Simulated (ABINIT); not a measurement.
## KF (Carobbiite): G0W0 in ABINIT against the exchange cutoff

Aim: move the exchange cutoff of a G0W0 run on KF (Carobbiite) over a wide range.

Calculated with ABINIT 10.8.3; LDA and many-body steps on it, plane waves.

## Step 1: Starting point

The structure is cubic, space group Fm-3m (No. 225). The conventional cell has a = 5.344 Å, b = 5.344 Å, c = 5.344 Å, α = 90.00°, β = 90.00°, γ = 90.00°. Nearest to K lie 6 F at 2.67 Å. F has 6 K at 2.67 Å nearest. Farther neighbours and most contacts between anions are not listed.

Structure file:

```cif
data_structure
_symmetry_space_group_name_H-M 'P 1'
_symmetry_Int_Tables_number 1
_cell_length_a 3.7786
_cell_length_b 3.7786
_cell_length_c 3.7786
_cell_angle_alpha 60.000
_cell_angle_beta 60.000
_cell_angle_gamma 60.000
_cell_volume 38.15
loop_
_atom_site_label
_atom_site_type_symbol
_atom_site_fract_x
_atom_site_fract_y
_atom_site_fract_z
_atom_site_occupancy
K1 K 0.00000 0.00000 0.00000 1
F2 F 0.50000 0.50000 0.50000 1
```

The cell and positions come from the Crystallography Open Database and are kept as given unless a step says otherwise.

## Step 2: Screening, 4×4×4 mesh, 29 bands, screening to 106.1 eV

This step: ABINIT 10.8.3; RPA screening on LDA, plane waves, norm-conserving pseudopotentials.

The RPA dielectric matrix is built and inverted for each q.

Input file run.abi:

```
acell 3*1.0 Angstrom
rprim 
  -0.000000000000 2.671850000000 2.671850000000
  2.671850000000 -0.000000000000 2.671850000000
  2.671850000000 2.671850000000 0.000000000000
ntypat 2
znucl 19 9
natom 2
typat 1 2
xred 
  0.000000000000 0.000000000000 0.000000000000
  0.500000000000 0.500000000000 0.500000000000
pp_dirpath "pseudos"
pseudos "K.upf, F.upf"
ecut 36
ngkpt 4 4 4
nshiftk 1
shiftk 0 0 0
kptopt 1
chksymbreak 0
istwfk *1
occopt 1
irdwfk 1
optdriver 3
nband 29
ecuteps 3.9
inclvkb 2
awtr 1
symchi 1
indata_prefix "in"
outdata_prefix "out"
tmpdata_prefix "tmp"
```

Launch:

```bash
$ OMP_NUM_THREADS=1 mpirun -n 4 abinit run.abi > log
```

The log of the run:

```text
.Version 10.8.3 of ABINIT. v10.8.2 released Aug 2026.

 Symmetries : space group Fm -3 m (#225); Bravais cF (face-center cubic)
[... echo of the input left out ...]
== DATASET  1 ==================================================================
-   mpi_nproc: 4, omp_nthreads: 1 (-1 if OMP is not activated)

--- !DatasetInfo
iteration_state: {dtset: 1, }
dimensions: {natom: 2, nkpt: 8, mband: 29, nsppol: 1, nspinor: 1, nspden: 1, mpw: 2685, }
cutoff_energies: {ecut:  36.0, pawecutdg:  -1.0, }
electrons: {nelect:   1.60000000E+01, charge:   0.00000000E+00, occopt:   1.00000000E+00, tsmear:   1.00000000E-02, }

 SCREENING: Calculation of the susceptibility and dielectric matrices

 Based on a program developped by R.W. Godby, V. Olevano, G. Onida, and L. Reining.
 Incorporated in ABINIT by V. Olevano, G.-M. Rignanese, and M. Torrent.
.Using double precision arithmetic ; gwpc =  8

[... cell and pseudopotentials left out ...]
--------------------------------------------------------------------------------

 ==== K-mesh for the wavefunctions ====
 Number of points in the irreducible wedge :     8
[... list of points left out ...]
 Together with 48 symmetry operations and time-reversal symmetry
 yields    64 points in the full Brillouin Zone.

 ==== Q-mesh for the screening function ====
 Number of points in the irreducible wedge :     8
[... list of points left out ...]
 Together with 48 symmetry operations and time-reversal symmetry
 yields    64 points in the full Brillouin Zone.

 setmesh: FFT mesh size selected  =    25x   25x   25
          total number of points  =        15625

 vcoul_init : cutoff-mode = AUXILIARY_FUNCTION
 q-points for optical limit:   1
     1)      0.000010    0.000020    0.000030

- screening: taking advantage of time-reversal symmetry
- Maximum band index for partially occupied states nbvw = 8
- Remaining bands to be divided among processors   nbcw = 21
- Number of bands treated by each node ~5

 Number of electrons calculated from density =   16.0000; Expected =   16.0000
 average of density, n =  0.062152
 r_s =    1.5661
 omega_plasma =   24.0483 [eV]

 calculating chi0 at frequencies [eV] :
  1    0.000000E+00    0.000000E+00
  2    0.000000E+00    2.404829E+01

--------------------------------------------------------------------------------
  q-point number  1        q = ( 0.000000, 0.000000, 0.000000) [r.l.u.]
--------------------------------------------------------------------------------
[... chi0 elements left out ...]
 For q-point:  0.000010 0.000020 0.000030
  dielectric constant =   1.9344
  dielectric constant without local fields =   2.1293

  Average fulfillment of the sum rule on Im[epsilon] for q-point    1 :     30.98  [%]
[... wings left out ...]
  q-point number  2        q = ( 0.250000, 0.000000, 0.000000) [r.l.u.]
--------------------------------------------------------------------------------
[... chi0 elements left out ...]
  Average fulfillment of the sum rule on Im[epsilon] for q-point    2 :     50.13  [%]

 [... 6 further q-points ...]
```

It took 4.3 s on 4 MPI ranks of Arm Neoverse V1, shared host; peak memory 0.42 GiB; 17 s of CPU time.

This step gave:

| Quantity | Value |
| --- | --- |
| ε∞ with local fields, on this mesh, along the program's q direction | 1.934 |
| the same without local fields | 2.129 |
| plasma frequency | 24.05 eV |
| plane waves in the screening matrix | 113 |

Local fields lower ε∞ by 9 %. On a Γ-centred mesh this coarse the value itself is usually too large, while a short band sum pulls it down.

## Step 3: 3.6 Ha

This step: G0W0 on LDA, plane waves, norm-conserving pseudopotentials.

Changes to run.abi since step 2:

```diff
@@ -23,8 +23,15 @@
 irdwfk 1
-optdriver 3
+optdriver 4
 nband 29
+gwcalctyp 0
+ecutsigx 3.6
+symsigma 1
+nkptgw 1
+kptgw 
+  0.0000000000 0.0000000000 0.0000000000
+bdgw 
+  6 12
 ecuteps 3.9
-inclvkb 2
-awtr 1
-symchi 1
+irdscr 1
+ppmodel 1
 indata_prefix "in"
```

The log of the run:

```text
.Version 10.8.3 of ABINIT. v10.8.2 released Aug 2026.

 Symmetries : space group Fm -3 m (#225); Bravais cF (face-center cubic)
[... echo of the input left out ...]
== DATASET  1 ==================================================================
-   mpi_nproc: 4, omp_nthreads: 1 (-1 if OMP is not activated)

--- !DatasetInfo
iteration_state: {dtset: 1, }
dimensions: {natom: 2, nkpt: 8, mband: 29, nsppol: 1, nspinor: 1, nspden: 1, mpw: 2685, }
cutoff_energies: {ecut:  36.0, pawecutdg:  -1.0, }
electrons: {nelect:   1.60000000E+01, charge:   0.00000000E+00, occopt:   1.00000000E+00, tsmear:   1.00000000E-02, }

 SIGMA: Calculation of the GW corrections

 Based on a program developped by R.W. Godby, V. Olevano, G. Onida, and L. Reining.
 Incorporated in ABINIT by V. Olevano, G.-M. Rignanese, and M. Torrent.
.Using double precision arithmetic ; gwpc =  8

[... cell and pseudopotentials left out ...]
--------------------------------------------------------------------------------

 ==== K-mesh for the wavefunctions ====
 Number of points in the irreducible wedge :     8
[... list of points left out ...]
 Together with 48 symmetry operations and time-reversal symmetry
 yields    64 points in the full Brillouin Zone.

 ==== Q-mesh for screening function ====
 Number of points in the irreducible wedge :     8
[... list of points left out ...]
 Together with 48 symmetry operations and time-reversal symmetry
 yields    64 points in the full Brillouin Zone.

 vcoul_init : cutoff-mode = AUXILIARY_FUNCTION
 q-points for optical limit:   1
     1)      0.000010    0.000020    0.000030
 setmesh: FFT mesh size selected  =    25x   25x   25
          total number of points  =        15625

 Number of electrons calculated from density =   16.0000; Expected =   16.0000
 average of density, n =  0.062152
 r_s =    1.5661
 omega_plasma =   24.0483 [eV]

 === KS Band Gaps ===
  >>>> For spin  1
   Minimum direct gap =   5.8215 [eV], located at k-point      :   0.0000  0.0000  0.0000
   Fundamental gap    =   5.8215 [eV], Top of valence bands at :   0.0000  0.0000  0.0000
                                       Bottom of conduction at :   0.0000  0.0000  0.0000
 SIGMA fundamental parameters:
 PLASMON POLE MODEL  1
 number of plane-waves for SigmaX                   65
 number of plane-waves for SigmaC and W             65
 number of plane-waves for wavefunctions          2685
 number of bands                                    29
 number of independent spin polarizations            1
 number of spinorial components                      1
 number of k-points in IBZ                           8
 number of q-points in IBZ                           8
 number of symmetry operations                      48
 number of k-points in BZ                           64
 number of q-points in BZ                           64
 number of frequencies for dSigma/dE                 9
 frequency step for dSigma/dE [eV]                0.25
 number of omega for Sigma on real axis              0
 max omega for Sigma on real axis  [eV]           0.00
 zcut for avoiding poles [eV]                     0.10

 EPSILON^-1 parameters (SCR file):
 dimension of the eps^-1 matrix on file            113
 dimension of the eps^-1 matrix used                65
 number of plane-waves for wavefunctions          2685
 number of bands                                    29
 number of q-points in IBZ                           8
 number of frequencies                               2
 number of real frequencies                          1
 number of imag frequencies                          1

 matrix elements of self-energy operator (all in [eV])

 Perturbative Calculation

--- !SelfEnergy_ee
iteration_state: {dtset: 1, }
kpoint     : [   0.000,    0.000,    0.000, ]
spin       : 1
KS_gap     :    5.821
QP_gap     :    7.141
Delta_QP_KS:    1.320
data: !SigmaeeData |
     Band     E0 <VxcDFT>   SigX SigC(E0)      Z dSigC/dE  Sig(E)    E-E0       E
        6  -0.305 -21.597 -24.526   4.807   0.816  -0.225 -20.064   1.533   1.227
        7  -0.305 -21.597 -24.526   4.807   0.816  -0.225 -20.064   1.533   1.227
        8  -0.305 -21.597 -24.526   4.807   0.816  -0.225 -20.064   1.533   1.227
        9   5.516  -8.806  -3.116  -2.519   0.899  -0.112  -5.954   2.852   8.368
       10  10.239 -11.047  -3.927  -2.449   0.894  -0.119  -6.873   4.174  14.412
       11  10.239 -11.047  -3.927  -2.449   0.894  -0.119  -6.873   4.174  14.412
       12  10.239 -11.047  -3.927  -2.449   0.894  -0.119  -6.873   4.174  14.412

== END DATASET(S) ==============================================================
================================================================================

 -outvars: echo values of variables after computation  --------
           etotal      0.0000000000E+00
            nband          29
             nkpt           8
          spgroup         225
 [... the other variables as echoed above ...]

 Calculation completed.
```

Elapsed: 2.4 s, on 4 MPI ranks; peak memory 0.1 GiB.

This step gave:

- G0W0 gap on the points computed: 7.141 eV
- starting gap on the mesh: 5.821 eV
- k of the valence top: 0, 0, 0
- k of the conduction bottom: 0, 0, 0
- Z at the valence top: 0.816
- Z at the conduction bottom: 0.899
- least direct G0W0 gap on the computed points: 7.141 eV

## Step 4: 7.2 Ha

Changes to run.abi since step 3:

```diff
@@ -26,3 +26,3 @@
 gwcalctyp 0
-ecutsigx 3.6
+ecutsigx 7.2
 symsigma 1
```

The log of the run:

```text
.Version 10.8.3 of ABINIT. v10.8.2 released Aug 2026.

 Symmetries : space group Fm -3 m (#225); Bravais cF (face-center cubic)
[... echo of the input left out ...]
== DATASET  1 ==================================================================
-   mpi_nproc: 4, omp_nthreads: 1 (-1 if OMP is not activated)

--- !DatasetInfo
iteration_state: {dtset: 1, }
dimensions: {natom: 2, nkpt: 8, mband: 29, nsppol: 1, nspinor: 1, nspden: 1, mpw: 2685, }
cutoff_energies: {ecut:  36.0, pawecutdg:  -1.0, }
electrons: {nelect:   1.60000000E+01, charge:   0.00000000E+00, occopt:   1.00000000E+00, tsmear:   1.00000000E-02, }

 SIGMA: Calculation of the GW corrections

 Based on a program developped by R.W. Godby, V. Olevano, G. Onida, and L. Reining.
 Incorporated in ABINIT by V. Olevano, G.-M. Rignanese, and M. Torrent.
.Using double precision arithmetic ; gwpc =  8

[... cell and pseudopotentials left out ...]
--------------------------------------------------------------------------------

 ==== K-mesh for the wavefunctions ====
 Number of points in the irreducible wedge :     8
[... list of points left out ...]
 Together with 48 symmetry operations and time-reversal symmetry
 yields    64 points in the full Brillouin Zone.

 ==== Q-mesh for screening function ====
 Number of points in the irreducible wedge :     8
[... list of points left out ...]
 Together with 48 symmetry operations and time-reversal symmetry
 yields    64 points in the full Brillouin Zone.

 vcoul_init : cutoff-mode = AUXILIARY_FUNCTION
 q-points for optical limit:   1
     1)      0.000010    0.000020    0.000030
 setmesh: FFT mesh size selected  =    27x   27x   27
          total number of points  =        19683

 Number of electrons calculated from density =   16.0000; Expected =   16.0000
[...]
number of q-points in BZ                           64
 number of frequencies for dSigma/dE                 9
 frequency step for dSigma/dE [eV]                0.25
 number of omega for Sigma on real axis              0
 max omega for Sigma on real axis  [eV]           0.00
 zcut for avoiding poles [eV]                     0.10

 EPSILON^-1 parameters (SCR file):
 dimension of the eps^-1 matrix on file            113
 dimension of the eps^-1 matrix used               113
 number of plane-waves for wavefunctions          2685
 number of bands                                    29
 number of q-points in IBZ                           8
 number of frequencies                               2
 number of real frequencies                          1
 number of imag frequencies                          1

 matrix elements of self-energy operator (all in [eV])

 Perturbative Calculation

--- !SelfEnergy_ee
iteration_state: {dtset: 1, }
kpoint     : [   0.000,    0.000,    0.000, ]
spin       : 1
KS_gap     :    5.821
QP_gap     :    8.868
Delta_QP_KS:    3.046
data: !SigmaeeData |
     Band     E0 <VxcDFT>   SigX SigC(E0)      Z dSigC/dE  Sig(E)    E-E0       E
        6  -0.305 -21.597 -27.883   5.124   0.806  -0.241 -22.533  -0.936  -1.242
        7  -0.305 -21.597 -27.883   5.124   0.806  -0.241 -22.533  -0.936  -1.242
        8  -0.305 -21.597 -27.883   5.124   0.806  -0.241 -22.533  -0.936  -1.242
        9   5.516  -8.806  -3.976  -2.480   0.898  -0.114  -6.696   2.110   7.626
       10  10.239 -11.047  -4.677  -2.418   0.893  -0.120  -7.519   3.528  13.766
       11  10.239 -11.047  -4.677  -2.418   0.893  -0.120  -7.519   3.528  13.766
       12  10.239 -11.047  -4.677  -2.418   0.893  -0.120  -7.519   3.528  13.766

== END DATASET(S) ==============================================================
================================================================================

 -outvars: echo values of variables after computation  --------
           etotal      0.0000000000E+00
            nband          29
             nkpt           8
          spgroup         225
 [... the other variables as echoed above ...]

 Calculation completed.
```

Run time: 2.6 s. Hardware: 4 MPI ranks; peak memory 0.11 GiB.

This step gave:

* G0W0 gap on the points computed: 8.868 eV
* starting gap on the mesh: 5.821 eV
* k of the valence top: 0, 0, 0
* k of the conduction bottom: 0, 0, 0
* Z at the valence top: 0.806
* Z at the conduction bottom: 0.898
* least direct G0W0 gap on the computed points: 8.868 eV

[end of part 1 of 2]

[Paths, hosts, dates, memory and timing lines, banners, echoed tables and standing remarks are left out of the program output.]

[Logs are printed without paths, hosts, clocks, repeated set-up lines and the standing remarks that a program may print on its own settings, such as how far it seeks lower states.]

[Runs of the session that timed out or met a known fault of the program may be left out.]

[Hosts, paths, dates, database ids (printed as entryN), source tags and the programs' standing remarks are cut or masked in the printed files.]

[G0W0 gaps are taken among the corrected bands and points alone; a level outside them can change the order at an edge.]

[Where the unnamed code stands beside ABINIT at settings called matched, ABINIT's density can come from a denser mesh and the files from another edition; pairs whose starting gaps differed by over 0.03 eV were left out, so agreement reads better than it is.]
